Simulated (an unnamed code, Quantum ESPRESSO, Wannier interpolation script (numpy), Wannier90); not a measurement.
# Do two codes agree on the Hall response of Ta?, part 2 of 2

Aim: run one cell of Ta through two programs and see how far the Hall conductivities agree.

unnamed code, and Quantum ESPRESSO with Wannier90; PBE, plane waves, spinors with spin–orbit coupling; Wannier interpolation.

So far. Step 4 (Berry-phase sums): On the meshes from coarse to fine the spin Hall component z:xy at 100 K reads -133, -134 and -133 (hbar/e) S/cm. The last step changes it by about 1 %, so at the Fermi energy the sum has settled for this model. Step 5 (Self-consistent run, Quantum ESPRESSO): The run, held to time reversal, converged; its Fermi energy lies at 18.49 eV on this program's zero.

### 9. Berry-phase sums

Level of this step: Wannier interpolation of PBE plane-wave DFT on spinors with spin-orbit coupling, PseudoDojo norm-conserving fully relativistic potentials; rigid bands, intrinsic parts (Wannier interpolation script (numpy)).

The same sums are made on Wannier90's model.

A script takes Wannier90's subspace and gauge as they are, with no iterations of its own, and reads the exact spin matrices. Pairs of states closer than 0.02 eV are damped in the spin and orbital sums (the key broadening serves the optics alone). Meshes are rounded to multiples of the Wannier mesh, and the results are averaged over the point group, which imposes its zeros and equalities. 

Input file berry.in:

```
seed = w
model = wannier90
reduce_mesh = true
fermi_energy = 18.48534
temperature = 100
threads = 2
electrons = 5
meshes = 42 42 42  90 90 90  132 132 132
outer_window = 10.36 58.65
frozen_window = 10.36 21.49
broadening = 0.1
```

Launch:

```sh
> python berry.py berry.in
```

The program printed:

```text
Wannier interpolation of Berry-phase quantities

 bands 38, functions 18, k-points 216 (6 6 6), neighbours 12
 states in the outer window: 32 to 36; frozen: 4 to 10
 subspace: Omega_I = 17.9576 A^2 [...]; least singular value of the projections 3.56e-02; [...]; share on the trial orbitals 0.9625
 total spread 30.8293 A^2
   n      centre (A)                     spread (A^2)
   1    0.0000    0.0000    0.0000     2.2102
   2    0.0000    0.0000    0.0000     2.2102
   3    0.0000    0.0000    0.0000     2.4146
   4    0.0000    0.0000    0.0000     2.4146
   5    0.0000    0.0000    0.0000     2.4147
   6    0.0000    0.0000    0.0000     2.4147
[...]
sums are averaged over 96 operations of the point group (48 with time reversal)
 Fermi level of the model for 5 electrons at 100 K: 18.4195 eV (-66 meV from the typed one)
 model ready after 5 s

 anomalous Hall conductivity at the Fermi level (S/cm)
   mesh            T = 0: yz          zx          xy    |  T: yz          zx          xy       seconds   points summed
   42   42   42          0.0         0.0         0.0  |         0.0         0.0         0.0      16.4     74088
   90   90   90          0.0         0.0         0.0  |         0.0         0.0         0.0       5.8     25920
  132  132  132          0.0         0.0         0.0  |         0.0         0.0         0.0      15.9     70848
 mesh 42 42 42: spin Hall z:xy x:yz y:zx    -118.0    -118.0    -118.0; orbital    4117.4    4117.4    4117.4; Nernst   0.000   0.000   0.000
 mesh 90 90 90: spin Hall z:xy x:yz y:zx    -119.1    -119.1    -119.1; orbital    4118.3    4118.3    4118.3; Nernst   0.000   0.000   0.000
 mesh 132 132 132: spin Hall z:xy x:yz y:zx    -118.5    -118.5    -118.5; orbital    4117.0    4117.0    4117.0; Nernst   0.000   0.000   0.000
 largest part removed by the averaging on the shifted mesh 42 42 42 (noise of model and mesh): ahc 0, shc 29, ohc 27

 at the Fermi level, T = 100 K: states below 5.000, density of states 1.326 /eV a cell
[...]
plasma energies xx yy zz (eV):    8.719    8.719    8.719
[...]
spin Hall conductivity ((hbar/e) S/cm); rows current, columns field
   x         0.0        0.0        0.0
             0.0        0.0     -118.5
             0.0      118.5        0.0
   y         0.0        0.0      118.5
             0.0        0.0        0.0
          -118.5        0.0        0.0
   z         0.0     -118.5        0.0
           118.5        0.0        0.0
             0.0        0.0        0.0
 orbital (atom-centred) Hall conductivity ((hbar/e) S/cm); rows current, columns field
   x         0.0        0.0        0.0
             0.0        0.0     4117.0
             0.0    -4117.0        0.0
   y         0.0        0.0    -4117.0
             0.0        0.0        0.0
          4117.0        0.0        0.0
   z         0.0     4117.0        0.0
         -4117.0        0.0        0.0
             0.0        0.0        0.0
[...]
done after 43 s
```

It took 43 s on 2 threads of Intel Xeon 6975P-C (Granite Rapids), shared host; peak memory 0.33 GiB; 84 s of CPU time.

Counting electrons on the dense mesh moves the Fermi energy by -66 meV from the typed one; the mesh and smearing of the self-consistent run and the miss of the model all enter. All sums of the script use the moved value.

The model follows the run's bands within 1.5 eV of the Fermi energy to 18 meV r.m.s. and 58 meV at worst, inside the 50 and 400 meV that were set as limits.

On the meshes from coarse to fine the spin Hall component z:xy at 100 K reads -118, -119 and -118 (hbar/e) S/cm. The last step changes it by under 1 %, so at the Fermi energy the sum has settled for this model.

### 10. The two chains compared

Potentials: PAW in the unnamed code, norm-conserving in Quantum ESPRESSO. Cutoffs 420 and 666.7 eV, self-consistent meshes 9×9×9 and 9×9×9, smearing 0.05 and 0.136 eV.

```csv
quantity,unnamed code,Quantum ESPRESSO
spin Hall conductivity ((hbar/e) S/cm),-133,-118
"miss along the path near the Fermi energy, r.m.s. (eV)",0.01521,0.0176
```

The runs together, line z:xy. The spin Hall conductivity, z:xy by shift of the Fermi energy, zero at the neutral filling; values in (hbar/e) S/cm:

```csv
shift of the Fermi energy (eV),unnamed code,Quantum ESPRESSO
-1.50,542,564
-1.35,435,445
-1.20,44.4,43.3
-1.05,-236,-230
-0.95,-294,-274
-0.80,-296,-294
-0.65,-341,-354
-0.50,-507,-483
-0.35,-246,-220
-0.20,-122,-102
-0.05,-124,-108
0.00,-133,-118
0.05,-144,-132
0.20,-204,-196
0.35,-311,-306
0.50,-489,-486
0.65,-766,-794
0.80,-916,-931
0.95,-1019,-1035
1.05,-1077,-1089
1.20,-1030,-1034
1.35,-976,-979
1.50,-937,-939
```

### 11. Size in conductance quanta

The volume an atom is 18.01 Å³, and its cube root, d = 2.62 Å, serves as a length scale. One conductance quantum over that length gives (e²/h)/d = 3.874×10⁻⁵ S / 2.62×10⁻⁸ cm = 1479 S/cm. The computed -118 (ħ/e) × S/cm is -0.08 of that. For a sample with a resistivity of 50 μΩ cm (σ = 2×10⁴ S/cm, a value assumed for the example) the spin Hall angle, θ = (2e/ħ) σ_s/σ, would be 2 × -118/20000 = -1.2 %; authors who leave out the factor 2 quote half of that.

### 12. Results

```json
{"spin Hall conductivity, the unnamed code": "-133 (hbar/e) S/cm", "spin Hall conductivity, Quantum ESPRESSO": "-118 (hbar/e) S/cm"}
```

**Reading.** The spin Hall conductivities, -133 and -118, differ by 11 % of the larger. Along the transition series the intrinsic spin Hall conductivity tends to be negative up to about seven s and d electrons an atom and positive beyond, following the sign of L·S. This crystal has 5, and its sign follows the trend. Over the scan the two curves (z:xy) lie furthest apart at a shift of -0.45 eV (-486 against -444), which is 3.9 % of the larger curve's peak. Both models are summed by one script on like meshes, so this tests the states and the Wannier functions, not the sum. The spin operators differ too: projected for the unnamed code, exact for Quantum ESPRESSO. postw90, at 0 K, on coarse meshes and at the typed Fermi energy (+66 meV from the one used above), gives a spin Hall component z:xy of -64.2 on 24×24×24; sums at 0 K on such meshes scatter, so these are rough checks. The orbital Hall values in the logs, 4047 and 4117, use the same shells but different trial orbitals. Only the intrinsic part is computed; wherever there are carriers, scattering adds side-jump and skew parts of either sign.

[Logs and program files are shortened in this print: banners, set-up blocks, solver, clock and traceback lines can be left out without a mark of their own.]

[Logs are printed without paths, hosts, clocks, repeated set-up lines and the standing remarks that a program may print on its own settings, such as how far it seeks lower states.]

[Hosts, paths, dates, database ids (printed as entryN), source tags and the programs' standing remarks are cut or masked in the printed files.]

[Where a cell is said to come from a database of computed structures, the database is the Materials Project.]

[Lattice constants of own cells that a recipe calls measured were typed without a cited source.]

[This study's Quantum ESPRESSO runs used version 7.5.]
